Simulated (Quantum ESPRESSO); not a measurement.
# LaGaO3 (Pm-3m): the O K absorption edge, part 2 of 4

What does one-electron theory with a core hole give for the O K edge of LaGaO3 (Pm-3m)?

Quantum ESPRESSO 7.5; X-ray absorption near-edge structure, plane-wave PAW LDA, one-electron final states by a Lanczos continued fraction.

So far. Step 2 (The field without a hole): The mesh shows a gap of 3.34 eV, so the hole is first treated in a charged cell, without the excited electron. Step 3 (Spectrum without a core hole, O atom 3): Main maxima below 24 eV (height): 4.1 eV (2.19), 9.6 eV (1.77), 11.0 eV (1.60), 12.0 eV (1.67), 19.3 eV (0.84) and 21.7 eV (0.47). A K edge sees empty p states on the absorber.

## (6) The atom with a core hole

Level of this step: all-electron atom with a core hole and its PAW potential, LDA, scalar-relativistic (Quantum ESPRESSO).

The final state has one core electron fewer, so a PAW data set is made for an atom with that hole.

File O.lda-n-kjpaw-1sch.ld1.in:

```
&input
   title='O', zed=8., rel=1, iswitch=3, dft='PZ',
   config='1s1 2s2 2p5'
/
&inputp
   file_pseudopw='O.lda-n-kjpaw-1sch.UPF', author='',
   lpaw=.true.,
   pseudotype=3,
   lloc=-1,
   rcloc=1.1,
   which_augfun='PSQ',
   rmatch_augfun_nc=.true.,
   nlcc=.true.,
   new_core_ps=.true.,
   rcore=0.7,
   tm=.true.,
   zval=7,
   lgipaw_reconstruction=.true., use_paw_as_gipaw=.true.
/
4
2S  1  0  2.00  0.00  1.00  1.30  0.0
2S  1  0  0.00  1.00  1.00  1.30  0.0
2P  2  1  5.00  0.00  0.90  1.35  0.0
2P  2  1  0.00  0.05  0.90  1.35  0.0
```

Started as:

```sh
> ld1.x < O.lda-n-kjpaw-1sch.ld1.in > O.lda-n-kjpaw-1sch.ld1.out
```

What it wrote:

```text
     [... banner and references ...]
PAW data will be used for GIPAW calculation
     --------------------------- All-electron run ----------------------------

     O
     scalar relativistic calculation

     atomic number is  8.00
     dft =PZ   lsd =0 sic =0 latt =0  beta=0.20 tr2=1.0E-14
     Exchange-correlation= PZ
                           (   1   1   0   0   0   0   0)
     mesh =1095 r(mesh) =  99.04343 a.u. xmin = -7.00 dx = 0.01250
     1 Ry =  13.60569312 eV, c = 137.03599908

     n l     nl                  e(Ry)          e(Ha)          e(eV)
     1 0     1S 1( 1.00)       -41.9355       -20.9678      -570.5619
     2 0     2S 1( 2.00)        -1.9275        -0.9637       -26.2246
     2 1     2P 1( 5.00)        -0.8665        -0.4332       -11.7888

     final scf error:  4.0E-15 reached in  24 iterations

     Etot =    -110.050736 Ry,     -55.025368 Ha,   -1497.316544 eV

     Ekin =     109.503055 Ry,      54.751527 Ha,    1489.864957 eV
     Encl =    -270.735536 Ry,    -135.367768 Ha,   -3683.544616 eV
     Eh   =      63.959833 Ry,      31.979916 Ha,     870.217855 eV
     Exc  =     -12.778088 Ry,      -6.389044 Ha,    -173.854739 eV

     normalization and overlap integrals

     s(1S/1S) =  1.000000  <r> =   0.1934  <r2> =    0.0503  r(max) =   0.1266
     s(1S/2S) = -0.000240
     s(2S/2S) =  1.000000  <r> =   1.0741  <r2> =    1.4086  r(max) =   0.8151
     s(2P/2P) =  1.000000  <r> =   1.0981  <r2> =    1.6070  r(max) =   0.7104

     ------------------------ End of All-electron run ------------------------

     --------------------- Generating PAW atomic setup --------------------

      Generating local potential from pseudized AE potential:
      Matching radius rcloc =   1.1000

[...]
(   1   1   0   0   0   0   0)
     mesh =1095 r(mesh) =  99.04343 a.u. xmin = -7.00 dx = 0.01250
     1 Ry =  13.60569312 eV, c = 137.03599908

     n l     nl                  e(Ry)          e(Ha)          e(eV)
[...]
final scf error:  4.0E-15 reached in  24 iterations

     Etot =    -110.050736 Ry,     -55.025368 Ha,   -1497.316544 eV

     Ekin =     109.503055 Ry,      54.751527 Ha,    1489.864957 eV
     Encl =    -270.735536 Ry,    -135.367768 Ha,   -3683.544616 eV
     Eh   =      63.959833 Ry,      31.979916 Ha,     870.217855 eV
     Exc  =     -12.778088 Ry,      -6.389044 Ha,    -173.854739 eV

     normalization and overlap integrals

     s(1S/1S) =  1.000000  <r> =   0.1934  <r2> =    0.0503  r(max) =   0.1266
     s(1S/2S) = -0.000240
     s(2S/2S) =  1.000000  <r> =   1.0741  <r2> =    1.4086  r(max) =   0.8151
     s(2P/2P) =  1.000000  <r> =   1.0981  <r2> =    1.6070  r(max) =   0.7104

     ------------------------ End of All-electron run ------------------------

     ---------------------- Testing the pseudopotential ----------------------

     O
     scalar relativistic calculation

     atomic number is  8.00   valence charge is  7.00
     dft = SLA  PZ   NOGX NOGC   lsd =0 sic =0 latt =0  beta=0.20 tr2=1.0E-14
     mesh =1095 r(mesh) =  99.04343 xmin = -7.00 dx = 0.01250

     n l     nl             e AE (Ry)        e PS (Ry)    De AE-PS (Ry)
     1 0     2S   1( 2.00)       -1.92747       -1.92748        0.00000
     2 1     2P   1( 5.00)       -0.86646       -0.86647        0.00001

     eps = 5.7E-18  iter =  4

     Etot =    -110.050736 Ry,     -55.025368 Ha,   -1497.316544 eV
     Etotps =   -50.907907 Ry,     -25.453954 Ha,    -692.637362 eV

     Ekin =      48.297585 Ry,      24.148792 Ha,     657.122117 eV
     Encl =    -128.150435 Ry,     -64.075217 Ha,   -1743.575486 eV
     Ehrt =      41.723026 Ry,      20.861513 Ha,     567.670689 eV
     Ecxc =     -12.778083 Ry,      -6.389042 Ha,    -173.854681 eV
     (Ecc =      -0.066544 Ry,      -0.033272 Ha,      -0.905381 eV)

     ---------------------- End of pseudopotential test ----------------------
```

Wall time 0.64 s (1 MPI rank of Arm Neoverse V1, shared host); peak memory 0.12 GiB.

Removing the core electron and adding it to the valence shell costs the free atom 530.6 eV.

## (7) Supercell with FCH, O atom 3

The holes are 5.5 Å apart. The excited electron is left out and a uniform background balances the charge.

File scf.in:

```
&control
   calculation='scf', prefix='x', pseudo_dir='../pp', outdir='tmp', tprnfor=.true.
/
&system
   ibrav=0, nat=10, ntyp=4, nbnd=46
   ecutwfc=75, ecutrho=560
   occupations='fixed'
   tot_charge=1
/
&electrons
   conv_thr=1.0e-07, electron_maxstep=120
   mixing_beta=0.5
/
ATOMIC_SPECIES
La 1.0 La.lda-spfn-kjpaw.UPF
Ga 1.0 Ga.lda-dnl-kjpaw.UPF
O0 1.0 O.lda-n-kjpaw-1sch.UPF
O 1.0 O.lda-n-kjpaw.UPF
CELL_PARAMETERS angstrom
  3.91345600 0.00000000 3.91345600
  0.00000000 3.91345600 3.91345600
  -3.91345600 0.00000000 3.91345600
ATOMIC_POSITIONS crystal
La   0.25000000 0.50000000 0.75000000
La   0.75000000 0.50000000 0.25000000
Ga   0.00000000 0.00000000 0.00000000
Ga   0.50000000 0.00000000 0.50000000
O0   0.25000000 0.00000000 0.75000000
O    0.75000000 0.00000000 0.25000000
O    0.25000000 0.00000000 0.25000000
O    0.75000000 0.00000000 0.75000000
O    0.75000000 0.50000000 0.75000000
O    0.25000000 0.50000000 0.25000000
K_POINTS automatic
5 5 5 0 0 0
```

Started as:

```sh
> OMP_NUM_THREADS=1 mpirun --oversubscribe --bind-to none -np 4 pw.x -nk 4 -in scf.in > scf.out
```

What it wrote:

```text
     [... banner and references ...]
[banner, memory and clock lines left out]
using ibrav=0 with symmetry is DISCOURAGED, use correct ibrav instead

     G-vector sticks info

     bravais-lattice index     =            0
     lattice parameter (alat)  =      10.4586  a.u.
     unit-cell volume          =     808.9245 (a.u.)^3
     number of atoms/cell      =           10
     number of atomic types    =            4
     number of electrons       =        84.00
     number of Kohn-Sham states=           46
     kinetic-energy cutoff     =      75.0000  Ry
     charge density cutoff     =     560.0000  Ry
     scf convergence threshold =      1.0E-07
     mixing beta               =       0.5000
     number of iterations used =            8  plain     mixing
     Exchange-correlation= SLA  PZ   NOGX NOGC
                           (   1   1   0   0   0   0   0)

     celldm(1)=  10.458618  celldm(2)=   0.000000  celldm(3)=   0.000000
     celldm(4)=   0.000000  celldm(5)=   0.000000  celldm(6)=   0.000000

     crystal axes: (cart. coord. in units of alat)
               a(1) = (   0.707107   0.000000   0.707107 )
               a(2) = (   0.000000   0.707107   0.707107 )
               a(3) = (  -0.707107   0.000000   0.707107 )

     reciprocal axes: (cart. coord. in units 2 pi/alat)
               b(1) = (  0.707107 -0.707107  0.707107 )
               b(2) = (  0.000000  1.414214 -0.000000 )
               b(3) = ( -0.707107 -0.707107  0.707107 )

     PseudoPot. #1 for La:     Pseudo is Projector augmented-wave + core cor, Zval = 11.0

     PseudoPot. #2 for Ga:     Pseudo is Projector augmented-wave + core cor, Zval = 13.0

     ../pp/O.lda-n-kjpaw-1sch.UPF
[...]
total energy              =   -1692.43138369 Ry
     estimated scf accuracy    <       0.00000014 Ry

     iteration # 14     ecut=    75.00 Ry     beta= 0.50
     Davidson diagonalization with overlap
     ethr =  1.28E-10,  avg # of iterations =  4.9

     End of self-consistent calculation

          k = 0.0000 0.0000 0.0000 (  8801 PWs)   bands (ev):

   -19.6321 -19.4759 -10.2456  -6.2220  -5.1949  -5.1554  -5.1554  -4.8580
    -3.7384  -3.7384  -3.5373  -3.1067  -3.1067  -3.0463  -2.0577  -1.8426
    -1.5570  -1.5570  -1.5401  -1.5401  -1.4752  -1.4518  -0.6855  -0.4243
     1.8103   4.8388   4.8388   4.9904   7.0872   7.0872   9.1109   9.1394
     9.5038   9.5038   9.8015  10.3906  10.3906  10.9402  11.0845  11.1483
    11.1966  11.1966  13.7562  14.3389  14.4716  15.0775

     [... bands of 17 further k-points ...]

     highest occupied, lowest unoccupied level (ev):    11.1966   13.7562

!    total energy              =   -1692.43138372 Ry
     total all-electron energy =    -42573.896001 Ry
     estimated scf accuracy    <       0.00000004 Ry

     The total energy is the sum of the following terms:
     one-electron contribution =    -235.65795516 Ry
     hartree contribution      =     195.92345380 Ry
     xc contribution           =    -275.30425721 Ry
     ewald contribution        =    -484.84798197 Ry
     one-center paw contrib.   =    -892.54464318 Ry

     convergence has been achieved in  14 iterations

     Forces acting on atoms (cartesian axes, Ry/au):

     atom    1 type  1   force =    -0.00000000   -0.00000000    0.00000000
     atom    2 type  1   force =    -0.00000000   -0.00000000   -0.00000000
     atom    3 type  2   force =    -0.11595173    0.00000000   -0.00000000
[...]
atom    9 type  4   force =     0.00000000   -0.00000000    0.00000000
     atom   10 type  4   force =     0.00000000   -0.00000000    0.00000000

     Total force =     0.163981     Total SCF correction =     0.000102

     XML data file, charge density, pseudopotentials, collected wavefunctions
```

Elapsed: 2.1 min, on 4 MPI ranks; peak memory 0.63 GiB.

Energy with the hole: -579247.364 eV, cores included.

## (8) Spectrum with FCH, O atom 3

The Lanczos recursion gives the spectrum without computing empty bands; each polarisation needs a run of its own on the full k mesh. xe0 is set between filled and empty states, and states below it are cut. The file of filecore holds the core orbital, taken from the hole-free data set.

File xspectra.in:

```
&input_xspectra
   calculation='xanes_dipole', edge='K'
   prefix='x', outdir='tmp', xiabs=3, xe0=12.4764
   xonly_plot=.false., x_save_file='xanes.sav'
   xniter=3000, xcheck_conv=20, xerror=0.005
   xcoordcrys=.false., xepsilon(1)=1, xepsilon(2)=0, xepsilon(3)=0
/
&plot
   xnepoint=413, xemin=-10, xemax=45, terminator=.true., cut_occ_states=.true.
   xgamma=0.4
/
&pseudos
   filecore='../O.wfc'
/
&cut_occ
   cut_desmooth=0.1, cut_stepl=0.05, cut_stepu=0.05, cut_ierror=1e-5
/
6 6 6 0 0 0
```

xspectra_1.in, as its differences from xspectra.in of step 8:

```diff
@@ -5,3 +5,3 @@
    xniter=3000, xcheck_conv=20, xerror=0.005
-   xcoordcrys=.false., xepsilon(1)=1, xepsilon(2)=0, xepsilon(3)=0
+   xcoordcrys=.false., xepsilon(1)=0, xepsilon(2)=1, xepsilon(3)=0
 /
```

Started as:

```sh
> OMP_NUM_THREADS=1 mpirun --oversubscribe --bind-to none -np 4 xspectra.x -nk 4 -in xspectra.in > xspectra.out
```

What it wrote:

```text
     [... banner and references ...]
Reading input_file

     calculation: xanes_dipole

     xepsilon  [cartesian coordinates]:   1.000000   0.000000   0.000000

     xonly_plot: FALSE
        => complete calculation: Lanczos + spectrum plot

     filecore (core-wavefunction file): ../O.wfc

     main plot parameters:
        cut_occ_states: TRUE
        gamma_mode:  constant
        -> using xgamma [eV]:  0.40
        xemin [eV]: -10.00
        xemax [eV]:  45.00
        xnepoint:  413
        xe0 [eV]:  12.476400 (energy zero read in input file)

     WARNING: variable ef_r is obsolete

                      Reading SCF save directory: x.save

     tmp/x.save/

     Exchange-correlation= PZ
                           (   1   1   0   0   0   0   0)

     G-vector sticks info

                           Getting the Fermi energy

     From SCF save directory:
        ehomo [eV]:   11.1966 (highest occupied level)
        elumo [eV]:   13.7562 (lowest occupied level)
        ef    [eV]:   11.1966

     -> ef (in eV) will be written in x_save_file

                           Energy zero of the spectrum

     -> ef will NOT be used as energy zero of the spectrum
       (because xe0 read in input file)

     G-vector sticks info

     bravais-lattice index     =            0
     lattice parameter (alat)  =      10.4586  a.u.
     unit-cell volume          =     808.9245 (a.u.)^3
     number of atoms/cell      =           10
     number of atomic types    =            4
     number of electrons       =        84.00
     number of Kohn-Sham states=           46
     kinetic-energy cutoff     =      75.0000  Ry
     charge density cutoff     =     560.0000  Ry
     Exchange-correlation= PZ
                           (   1   1   0   0   0   0   0)

     celldm(1)=  10.458618  celldm(2)=   0.000000  celldm(3)=   0.000000
     celldm(4)=   0.000000  celldm(5)=   0.000000  celldm(6)=   0.000000

     crystal axes: (cart. coord. in units of alat)
               a(1) = (   0.707107   0.000000   0.707107 )
               a(2) = (   0.000000   0.707107   0.707107 )
               a(3) = (  -0.707107   0.000000   0.707107 )

     reciprocal axes: (cart. coord. in units 2 pi/alat)
               b(1) = (  0.707107 -0.707107  0.707107 )
               b(2) = (  0.000000  1.414214 -0.000000 )
               b(3) = ( -0.707107 -0.707107  0.707107 )

     PseudoPot. #1 for La:     Pseudo is Projector augmented-wave + core cor, Zval = 11.0

     PseudoPot. #2 for Ga:     Pseudo is Projector augmented-wave + core cor, Zval = 13.0

     ../pp/O.lda-n-kjpaw-1sch.UPF
     Pseudo is Projector augmented-wave + core cor, Zval =  7.0
     Shape of augmentation charge: PSQ
     Using radial grid of 1095 points,  4 beta functions with:
                l(1) =   0
                l(2) =   0
                l(3) =   1
                l(4) =   1
     Q(r) pseudized with 0 coefficients

     ../pp/O.lda-n-kjpaw.UPF
     Pseudo is Projector augmented-wave + core cor, Zval =  6.0
     Shape of augmentation charge: PSQ
     Using radial grid of 1095 points,  4 beta functions with:
                l(1) =   0
                l(2) =   0
                l(3) =   1
                l(4) =   1
     Q(r) pseudized with 0 coefficients

     atomic species   valence    mass     pseudopotential
     La               11.00     1.00000     La( 1.00)
     Ga               13.00     1.00000     Ga( 1.00)
     O0                7.00     1.00000     O ( 1.00)
     O                 6.00     1.00000     O ( 1.00)

     16 Sym. Ops., with inversion, found

   Cartesian axes

     site n.     atom                  positions (alat units)
         1        La     tau(   1) = (  -0.3535534   0.3535534   1.0606602  )
         2        La     tau(   2) = (   0.3535534   0.3535534   1.0606602  )
         3        Ga     tau(   3) = (   0.0000000   0.0000000   0.0000000  )
         4        Ga     tau(   4) = (   0.0000000   0.0000000   0.7071068  )
         5        O0     tau(   5) = (  -0.3535534   0.0000000   0.7071068  )
         6        O      tau(   6) = (   0.3535534   0.0000000   0.7071068  )
         7        O      tau(   7) = (   0.0000000   0.0000000   0.3535534  )
         8        O      tau(   8) = (   0.0000000   0.0000000   1.0606602  )
         9        O      tau(   9) = (   0.0000000   0.3535534   1.4142136  )
        10        O      tau(  10) = (   0.0000000   0.3535534   0.7071068  )

     number of k points=   216

     Number of k-points >= 100: set verbosity='high' to print them.

     Dense  grid:   180983 G-vectors     FFT dimensions: (  80,  80,  80)

     Smooth grid:    70913 G-vectors     FFT dimensions: (  60,  60,  60)

     The potential is recalculated from file :
     tmp/x.save/charge-density

     Starting wfcs are   82 atomic wfcs
     Checking if some PAW data can be deallocated...

               Reading core wavefunction file for the absorbing atom

     ../O.wfc successfully read

                              Attributing the PAW radii
                     for the absorbing atom [units: Bohr radius]

        PAW proj 1: r_paw(l= 0)= 1.95  (1.5*r_cut)
        PAW proj 2: r_paw(l= 0)= 1.95  (1.5*r_cut)
        PAW proj 3: r_paw(l= 1)= 2.03  (1.5*r_cut)
        PAW proj 4: r_paw(l= 1)= 2.03  (1.5*r_cut)

        NB: The calculation will not necessary use all these r_paw values.
            - For a edge in the electric-dipole approximation,
              only the r_paw(l=1) values are used.
            - For a K edge in the electric-quadrupole approximation,
              only the r_paw(l=2) values are used.

            - For a L2 or L3 edge in the electric-quadrupole approximation,

              all projectors (s, p and d) are used.

                          Starting XANES calculation
                     in the electric dipole approximation

     Method of calculation based on the Lanczos recursion algorithm
        - STEP 1: Construction of a kpoint-dependent Lanczos basis,
          in which the Hamiltonian is tridiagonal (each 'iter'
          corresponds to the calculation of one more Lanczos vector)
        - STEP 2: Calculation of the cross-section as a continued fraction
          averaged over the k-points.

     ... Begin STEP 1 ...

        Radial transition matrix element(s) used in the calculation of the
        initial vector of the Lanczos basis (|tilde{phi}_abs> normalized)
        | For PAW proj. (l=1) #1: radial matrix element =   0.161351071
        | For PAW proj. (l=1) #2: radial matrix element =   0.207521030

NB: the    54 k-point are not all listed below because npool=  4
        |-------------------------------------------------------------
        ! k-point #     1:  ( 0.0000,  0.0000,  0.0000),  0.0093,   1
        |-------------------------------------------------------------
 okvan= T
        |   Norm of the initial Lanczos vector: 0.11137243E+00
        |   Estimated error at iter     20:   1.00562456
        |   Estimated error at iter     40:   0.78550182
        |   Estimated error at iter     60:   0.77309948
        |   Estimated error at iter     80:   0.16855284
        |   Estimated error at iter    100:   0.01341536
[...]
!   => CONVERGED at iter    140 with error=  0.00085011
        |-------------------------------------------------------------
        ! k-point #     2:  (-0.1179, -0.1179,  0.1179),  0.0093,   1
        |-------------------------------------------------------------
 okvan= T
        |   Norm of the initial Lanczos vector: 0.11137258E+00
[...]
!   => CONVERGED at iter    380 with error=  0.00448599
        |-------------------------------------------------------------
     [... 51 further k-points ...]
        ! k-point #    54:  (-0.4714, -0.2357,  0.7071),  0.0093,   1
        |-------------------------------------------------------------
 okvan= T
        |   Norm of the initial Lanczos vector: 0.11137253E+00
[...]
|   Estimated error at iter    340:   0.00919907
        |   Estimated error at iter    360:   0.01600433
        |   Estimated error at iter    380:   0.00560411
        !   => CONVERGED at iter    400 with error=  0.00401583

     Results of STEP 1 successfully written in x_save_file
     x_save_file name:
     ->  xanes.sav
     x_save_file version:  2

     ... End STEP 1 ...

     ... Begin STEP 2 ...

     The spectrum is calculated using the following parameters:
        xe0 [eV]:   12.4764
        the occupied states are elimintate from the spectrum
        xemin [eV]: -10.00
        xemax [eV]:  45.00
        xnepoint:  413
        constant broadening parameter [eV]:    0.400
        Core level energy [eV]:  -543.1
         (from electron binding energy of neutral atoms in X-ray data booklet)

     Cross-section successfully written in xanes.dat

     ... End STEP 2 ...

                                END JOB XSpectra
```

It took 6.9 min on 4 MPI ranks; peak memory 0.52 GiB; 28 min of CPU time.

The O K spectrum, O atom 3, full core hole (charged cell) (energy from the lowest empty level; intensity scaled to a mean of 1 over the first 20 eV; the points at xe0, where the cut of filled states can leave a spike, are interpolated):

| E (eV) | intensity |
| --- | --- |
| -2.0 | 0.05 |
| -1.5 | 0.06 |
| -1.0 | 0.08 |
| -0.5 | 0.11 |
| 0.0 | 0.16 |
| 0.5 | 0.30 |
| 1.0 | 0.61 |
| 1.5 | 0.91 |
| 2.0 | 1.03 |
| 2.5 | 1.52 |
| 3.0 | 2.08 |
| 3.5 | 2.50 |
| 4.0 | 1.75 |
| 4.5 | 1.31 |
| 5.0 | 1.05 |
| 5.5 | 0.80 |
| 6.0 | 0.71 |
| 6.5 | 0.61 |
| 7.0 | 0.74 |
| 7.5 | 0.95 |
| 8.0 | 1.29 |
| 8.5 | 1.76 |
| 9.0 | 2.16 |
| 9.5 | 1.67 |
| 10.0 | 1.36 |
| 10.5 | 1.31 |
| 11.0 | 1.45 |
| 11.5 | 1.29 |
| 12.0 | 1.08 |
| 12.5 | 1.01 |
| 13.0 | 1.07 |
| 13.5 | 0.89 |
| 14.0 | 0.59 |
| 14.5 | 0.45 |
| 15.0 | 0.40 |
| 15.5 | 0.37 |
| 16.0 | 0.33 |
| 16.5 | 0.31 |
| 17.0 | 0.42 |
| 17.5 | 0.58 |
| 18.0 | 0.67 |
| 18.5 | 0.75 |
| 19.0 | 0.81 |
| 19.5 | 0.76 |
| 20.0 | 0.63 |
| 20.5 | 0.54 |
| 21.0 | 0.51 |
| 21.5 | 0.52 |
| 22.0 | 0.47 |
| 22.5 | 0.38 |
| 23.0 | 0.37 |
| 23.5 | 0.41 |
| 24.0 | 0.47 |
| 24.5 | 0.52 |
| 25.0 | 0.55 |
| 25.5 | 0.62 |
| 26.0 | 0.55 |
| 26.5 | 0.52 |
| 27.0 | 0.55 |
| 27.5 | 0.64 |
| 28.0 | 0.76 |
| 28.5 | 0.96 |
| 29.0 | 1.18 |
| 29.5 | 1.09 |
| 30.0 | 0.92 |
| 30.5 | 0.92 |
| 31.0 | 0.95 |
| 31.5 | 1.09 |
| 32.0 | 1.11 |

Main maxima below 24 eV (height): 3.5 eV (2.50), 8.9 eV (2.19), 11.1 eV (1.46), 13.0 eV (1.07) and 19.2 eV (0.81). 

The hole costs E(hole) − E(ground) = 520.53 eV, and the lowest empty level of the hole cell lies at 13.76 eV, which puts the zero at 534.28 eV. One term is added: -8.83 eV, since the hole is spin-paired here and a spin-polarised one costs that much less in the free atom (computed apart). The photon energy is then 525.45 eV. The functional and the charged cell's background leave an error in such absolute values: in the free atom LDA prices this hole 4.1 eV below PBE (computed apart), and PBE is itself good to a few eV.

(Continued in part 3 of 4.)

[Banner, clock and machine lines of the logs are left out without a mark of their own.]

[Logs are printed without paths, hosts, clocks, repeated set-up lines and the standing remarks that a program may print on its own settings, such as how far it seeks lower states.]

[Hosts, paths, dates, database ids (printed as entryN), source tags and the programs' standing remarks are cut or masked in the printed files.]

[Lists of maxima count a maximum above −3 eV only where it reaches 4 % of the highest in the window and stands out from its surroundings by 2 % of it (1.5 % where it reaches 55 %); shoulders and weaker maxima are passed over, and of the rest the first, up to two pre-edge ones and the few strongest are named.]
